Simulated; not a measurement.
**F_O in HfO2 (P2_1/c), charge −1**

How does the lattice of HfO2 (P2_1/c) respond to F_O at charge −1, and which states lie at the filling edge? The model is a cell of 96 host atoms with 1 O taken out and 1 F put in.

Method: plane-wave PAW DFT, r2SCAN; relaxation and single points of a defect supercell at fixed charge in a uniform background.

## Step 1: The starting structure

The cell holds 96 atoms: 32 Hf, 63 O and 1 F. Cell: a = 10.229 Å, b = 10.363 Å, c = 10.593 Å, α = 90.0°, β = 99.5°, γ = 90.0°. It derives from HfO2 (space group P2_1/c). Nearest the centre at fractional (0.535, 0.583, 0.422): F84 at 0.00 Å, Hf73 at 2.04 Å, Hf2 at 2.05 Å, Hf88 at 2.14 Å, O91 at 2.53 Å, O22 at 2.57 Å, O81 at 2.79 Å, O93 at 2.79 Å. The cell carries charge −1.

Screening for the image-charge correction: ε∞ = principal values (4.68, 5.06, 5.10), ε0 = principal values (15.30, 19.46, 21.76), computed on the host (DFPT, PBEsol, on the r2SCAN cell), and a cell off the functional's own equilibrium shifts the ionic part.

The cell's shortest repeat is 10.2 Å.

Spin is on, and the cell's moment is fixed at 2 μB.

## Step 2: Relaxation, r2SCAN

Each atom starts 0.05 Å or so off its site in a random direction. Forces are taken at one point at (¼, ¼, ¼). The cell holds 1 electron more than the neutral one, with a uniform background that keeps it neutral on the whole. The moment is locked at 2 μB to get this spin state; other moments, where tried, are runs of their own.

qm1_M2.relax/input.yaml reads:

```yaml
crystal:
  lattice:
    - [5.11472524, 0.0, 0.00439096]
    - [0.0, 5.18131434, 0.0]
    - [-0.8752188, 0.0, 5.22383757]
  atoms:
    - { symbol: Hf, position: [0.27617734, 0.45817284, 0.70826142] }
    - { symbol: Hf, position: [0.72382266, 0.95817284, 0.79173858] }
    - { symbol: Hf, position: [0.72382266, 0.54182716, 0.29173858] }
    - { symbol: Hf, position: [0.27617734, 0.04182716, 0.20826142] }
    - { symbol: O, position: [0.44799697, 0.74237157, 0.97842192] }
    - { symbol: O, position: [0.55200303, 0.24237157, 0.52157808] }
    - { symbol: O, position: [0.55200303, 0.25762843, 0.02157808] }
    - { symbol: O, position: [0.44799697, 0.75762843, 0.47842192] }
    - { symbol: O, position: [0.06994267, 0.33347536, 0.34426322] }
    - { symbol: O, position: [0.93005733, 0.83347536, 0.15573678] }
    - { symbol: O, position: [0.93005733, 0.66652464, 0.65573678] }
    - { symbol: O, position: [0.06994267, 0.16652464, 0.84426322] }
  supercell: [2, 2, 2]
  defects: [{ substitution: { at: 83, symbol: F } }]
total_charge: -1
basis:
  ecutwfc: 500
  xc_grid: 2
hamiltonian:
  xc: r2scan
  pseudopotentials: { kind: paw, paw: { folder: soft_1 } }
kpoints:
  mp_grid: { grid: [1, 1, 1], shift: [0.25, 0.25, 0.25] }
magnetization:
  spin_polarized: true
  initial_magnetization: 2
  spin_locking: { lock_magnetization: hard }
scf:
  occupations: { method: fixed }
  max_iter: 80
output:
  forces: true
  charged_corrections:
    epsilon: [[5.04, 0.0, 0.14], [0.0, 5.06, 0.0], [0.14, 0.0, 4.74]]
    static_epsilon: [[21.35, 0.0, 1.58], [0.0, 19.46, 0.0], [1.58, 0.0, 15.71]]
relax:
  f_tol: 0.02
  max_steps: 80
  random_displacement: { amplitude: 0.05, seed: 3103 }
checkpoint:
  write: "../qm1_M2.relax.run"
  compress: false
  write_wavefunctions: true
  write_every: 100000
```

Run with:

```bash
$ dft run input.yaml --threads 32 --pin off --max-ram 56524MiB --backend cuda --events-out ev --progress --plain --runs-dir out --max-vram 78GiB
```

The program printed:

```text
Warning: This run holds its total moment fixed (magnetization.spin_locking.lock_magnetization: hard) and mixes its density by anderson or broyden (scf.mixing.algorithm, typed or taken by auto). Slabs  [...]
Engine: dft, aarch64-unknown-linux-gnu
[...]
Pseudopotential: Hf, paw, valence charge 26, recommended cutoff 500 eV (meta_gga), soft_1/Hf.paw
Pseudopotential: O, paw, valence charge 6, recommended cutoff 500 eV (meta_gga), soft_1/O.paw
Pseudopotential: F, paw, valence charge 7, recommended cutoff 500 eV (meta_gga), soft_1/F.paw
Functional definition: r2SCAN
[...]
Crystal: 96 atoms, lattice volume = 1107.655 Å³
Basis set: ecut = 500 eV, 28081 PW (Γ), exchange–correlation on 150×160×160 points (8 copies of the dense FFT grid, shifted against one another)
[...]
SCF iter   1: F=—  HF=-540305.897179 eV  |F-HF|=—  |Δ(HF+E_count)|=         —  Δρ=5.16e-2 (↑5.06e-2 ↓5.16e-2)  dr2=1.14e2  dr2_τ=1.51e0  dr2_m=5.14e-2  M=2.000 μB ∫|m|=2.021 μB  β_m=1.20  ethr=3.10e-3 [...]
[...]
spin=Collinear: Resta preconditioning applied to the charge; magnetization (m = ρ↑ − ρ↓) channel mixes plain (no charge-response kernel on spin).
SCF iter   2: F=—  HF=-540292.285880 eV  |F-HF|=—  |Δ(HF+E_count)|=    1.36e1  Δρ=3.05e-2 (↑3.04e-2 ↓3.05e-2)  dr2=3.95e1  dr2_τ=4.86e-1  dr2_m=2.78e-3  M=2.000 μB ∫|m|=2.084 μB  β_m=1.20  ethr=3.10e- [...]
[...]
SCF iter  20: F=-540287.783008 eV  HF=-540287.783008 eV  |F-HF|=2.58e-7  |Δ(HF+E_count)|=   2.19e-6  Δρ=7.12e-6 (↑7.12e-6 ↓5.29e-6)  dr2=2.42e-6  dr2_τ=3.92e-8  dr2_m=6.33e-8  M=2.000 μB ∫|m|=2.136 μB [...]
SCF 1 converged in 20 iterations: F = -540287.783008 eV  dr2 = 2.42e-6
[...]
SCF 2 converged in 10 iterations: F = -540290.144560 eV  dr2 = 7.15e-5
[...]
SCF 3 converged in 9 iterations: F = -540290.831661 eV  dr2 = 3.73e-5
[...]
SCF 7 converged in 2 iterations: F = -540290.890229 eV  dr2 = 4.19e-8
[...]
```

Elapsed: 18 s, on 1 × NVIDIA GB200 with 32 threads of Arm Neoverse V2, shared host; peak memory 4.2 GiB; 54 s of CPU time.

The steps of the relaxation:

```csv
step,energy less that of the first step (eV),largest force component (eV/Å)
1,0.0000,4.0325
2,-2.3616,0.9485
3,-3.0487,0.3948
4,-3.0846,0.2187
5,-3.1064,0.0391
6,-3.1072,0.0149
```

The atoms that moved most (Å, from the sites as typed, ahead of the random displacement, the mean shift of all atoms taken out):

```csv
atom,dx,dy,dz,length
Hf2,-0.129,-0.070,-0.013,0.147
Hf73,0.082,0.090,-0.049,0.131
O91,-0.106,0.006,-0.024,0.109
Hf88,0.029,-0.046,0.077,0.095
F84,-0.042,0.000,-0.047,0.063
O53,-0.047,0.030,0.007,0.057
O5,-0.052,-0.013,0.008,0.054
O35,0.003,-0.039,0.037,0.054
```

The largest force component ends at 0.0149 eV/Å, within the tolerance of 0.02 eV/Å. The energy fell by 3.11 eV, counted from the randomly displaced start.

Neighbours of F84 at the end:

```csv
atom,distance (Å)
Hf2,2.159
Hf73,2.180
Hf88,2.288
O91,2.486
O22,2.543
O81,2.713
O35,2.753
O11,2.776
O93,2.781
```

## Step 3: Levels and charges at this geometry

Defect states can disperse in a cell of this size, so the energy is taken again at a 2×2×2 shifted mesh, on the relaxed structure. This run also reports how far each state near the gap is spread, and the spin density at the nuclei.

The sampling is now a 2×2×2 shifted mesh.

qm1_M2.point/input.yaml reads:

```yaml
crystal:
  checkpoint: "../qm1_M2.relax.run"
  host: checkpoint
total_charge: -1
basis:
  ecutwfc: 500
  xc_grid: 2
hamiltonian:
  xc: r2scan
  pseudopotentials: { kind: paw, paw: { folder: soft_1 } }
kpoints:
  mp_grid: { grid: [2, 2, 2], shift: [0.5, 0.5, 0.5] }
magnetization:
  spin_polarized: true
  initial_magnetization: 2
  spin_locking: { lock_magnetization: hard }
scf:
  occupations: { method: fermi_dirac, width: 0.01 }
  max_iter: 80
output:
  forces: true
  eigenvalues: true
  charged_corrections:
    epsilon: [[5.04, 0.0, 0.14], [0.0, 5.06, 0.0], [0.14, 0.0, 4.74]]
    static_epsilon: [[21.35, 0.0, 1.58], [0.0, 19.46, 0.0], [1.58, 0.0, 15.71]]
    defect_position: [0.534971, 0.583262, 0.422132]
  eigenstates: { localisation: true }
  populations: true
  efg: {}
checkpoint:
  read: "../qm1_M2.relax.run"
  write: "../qm1_M2.point.run"
  compress: false
  write_wavefunctions: false
  write_every: 100000
```

The program printed:

```text
[...]
crystal.checkpoint: the structure is that of <dir>, a `relax` run, at its step 6: its result, under r2scan at a charge of -1 e; 96 atoms read, 0 with a starting moment; crystal.structure_sha256 for th [...]
Hf: output.efg is read without spin–orbit coupling, which moves field gradients at and beside such atoms by some per cent and up to a factor of two; PAW files take it under magnetization.noncollinear  [...]
[...]
Crystal: 96 atoms, lattice volume = 1107.655 Å³
Basis set: ecut = 500 eV, 28081 PW (Γ), exchange–correlation on 150×160×160 points (8 copies of the dense FFT grid, shifted against one another)
Bands: 732, of which v1, the nominal top of the filled ones, is band 609 counted from 1 (608 counted from 0)
[...]
k-points: 4 of 8 (time reversal used)
[...]
SCF 1 converged in 17 iterations: F = -540290.865791 eV  dr2 = 2.58e-8
[...]
SCF converged after 17 iterations
[...]
--- Löwdin populations: 96 sites ---
[...]
spilling = 0.002697 (of n_electrons = 1218.000000)
[...]
```

It took 19 s on 1 × NVIDIA GB200 with 32 threads; peak memory 5.4 GiB.

Under r2SCAN at a 2×2×2 shifted mesh the largest force component on this structure is 0.08 eV/Å.

States next to the filling edge at the first k-point, on the run's own zero (eigenstates.tsv). The participation number counts the atoms that a state is spread over, of 96; bands count from 0.

```csv
spin,band,energy (eV),occupation,participation,largest share on,share
down,602,12.110,1.00,41.7,O10,0.06
down,603,12.148,1.00,43.6,O57,0.05
down,604,12.212,1.00,60.3,O34,0.03
down,605,12.258,1.00,37.2,O33,0.04
down,606,12.421,1.00,19.6,O46,0.08
down,607,12.476,1.00,22.1,O24,0.06
down,608,17.386,0.00,59.4,Hf73,0.04
down,609,17.460,0.00,62.3,Hf61,0.03
down,610,17.573,0.00,67.8,Hf26,0.03
down,611,17.721,0.00,57.6,Hf73,0.05
down,612,17.750,0.00,64.7,Hf2,0.04
up,604,12.209,1.00,60.6,O34,0.03
up,605,12.257,1.00,37.2,O33,0.04
up,606,12.421,1.00,19.6,O47,0.08
up,607,12.476,1.00,22.1,O24,0.06
up,608,17.262,1.00,48.4,Hf2,0.06
up,609,17.349,1.00,56.7,Hf61,0.04
up,610,17.492,0.02,65.7,Hf49,0.03
up,611,17.635,0.00,55.7,Hf2,0.06
up,612,17.645,0.00,54.7,Hf73,0.06
up,613,17.699,0.00,55.0,Hf2,0.05
up,614,17.736,0.00,59.2,Hf85,0.04
```

The largest moments in the atoms' spheres: Hf2 0.04, Hf73 0.03, Hf40 0.03, Hf25 0.03, Hf50 0.03, Hf75 0.02 μB.

Contact couplings A = (2/3) μ0 ge μB gN μN ρs / (2S h), for each element's most abundant magnetic isotope:

```csv
atom,isotope,distance from the centre (Å),contact spin density (e/Å³),A (MHz)
Hf2,177Hf,2.20,-0.606,-8.1
Hf73,177Hf,2.17,-0.411,-5.5
Hf25,177Hf,4.28,-0.317,-4.3
Hf50,177Hf,3.57,-0.295,-4.0
Hf75,177Hf,5.19,-0.218,-2.9
Hf40,177Hf,4.82,-0.207,-2.8
Hf63,177Hf,4.98,-0.194,-2.6
Hf1,177Hf,5.46,-0.171,-2.3
Hf27,177Hf,3.70,-0.163,-2.2
Hf61,177Hf,5.83,-0.162,-2.2
```

From the caveats of place-levels on the r2SCAN run of this state at a 2×2×2 shifted mesh, each cut to its opening words:

- charge −1 (2 μB): it parts from the run at its places by a charge that spreads by about 4.2 Å along one vector (1.7 Å or more is wide), by its potential at epsilon [[5.04, 0, [...]
- charge −1 (2 μB): its displacements don't fall off away from the defect: farther atoms stand 0.015 Å off the host's places
- charge −1 (2 μB): its moments are held at its close (magnetization.spin_locking), by a field of 0.069 eV a Bohr magneton, and its energy and levels are of the state that this [...]
- charge −1 (2 μB): flagged: stability check not made

## Step 4: Outcome

| Property | Result |
| --- | --- |
| charge | −1 |
| total moment | 2.00 μB, locked in the input |
| energy over the lowest state of this charge, uncorrected | 0.10 eV |
| energy gained in the first finished relaxation of this state as set up | 3.11 eV, from the randomly displaced start |
| largest displacement from the ideal sites | 0.15 Å |
| neighbours of F84 | Hf 2.16, Hf 2.18, Hf 2.29, O 2.49, O 2.54, O 2.71, O 2.75 Å |
| move of F84 off its site | 0.06 Å |
| states at the filling edge | filled in part |

What this shows: At charge −1 the cell relaxes by 3.11 eV from its start (a figure that depends in part on that start) in its first finished relaxation; after the last one (r2SCAN) atoms stand up to 0.15 Å from the ideal sites. place-levels (r2SCAN) holds charge −1 at 0 μB (lowest) and 2 μB (0.09 eV over the lowest), and puts (0/−1) at 4.66 eV (with band filling) above the valence top, with a gap of 4.60 eV. Another run of this charge, with another spin or start, lies 0.10 eV lower under r2SCAN at a 2×2×2 shifted mesh, a margin that sampling or further relaxation can turn. The energy fell by 3.107 eV from the randomly displaced start; against the sites as typed, Hf2 ends farthest off, by 0.15 Å, once the mean shift is taken out. Under r2SCAN at a 2×2×2 shifted mesh, some levels at the filling edge are filled in part, under a smearing of 0.01 eV. Under r2SCAN the spin or a carrier reads as spread out; as far as it is, those hyperfine couplings shrink as the cell grows and aren't those of a centre alone. Keep in mind: r2SCAN makes the gap too small and tends to spread out bound carriers; spin–orbit coupling, which can matter with heavy atoms, is left out.

[Logs are printed without paths, hosts, clocks, repeated set-up lines and the standing remarks that a program may print on its own settings, such as how far it seeks lower states.]

[Hosts, paths, dates, database ids (printed as entryN), source tags and the programs' standing remarks are cut or masked in the printed files.]

[A defect's name tells the site on which it was built; relaxed atoms can leave that site.]

[For some hosts the program warned that the k-mesh of the response run may be too coarse for force constants and the static dielectric constant; such warnings are not shown here.]
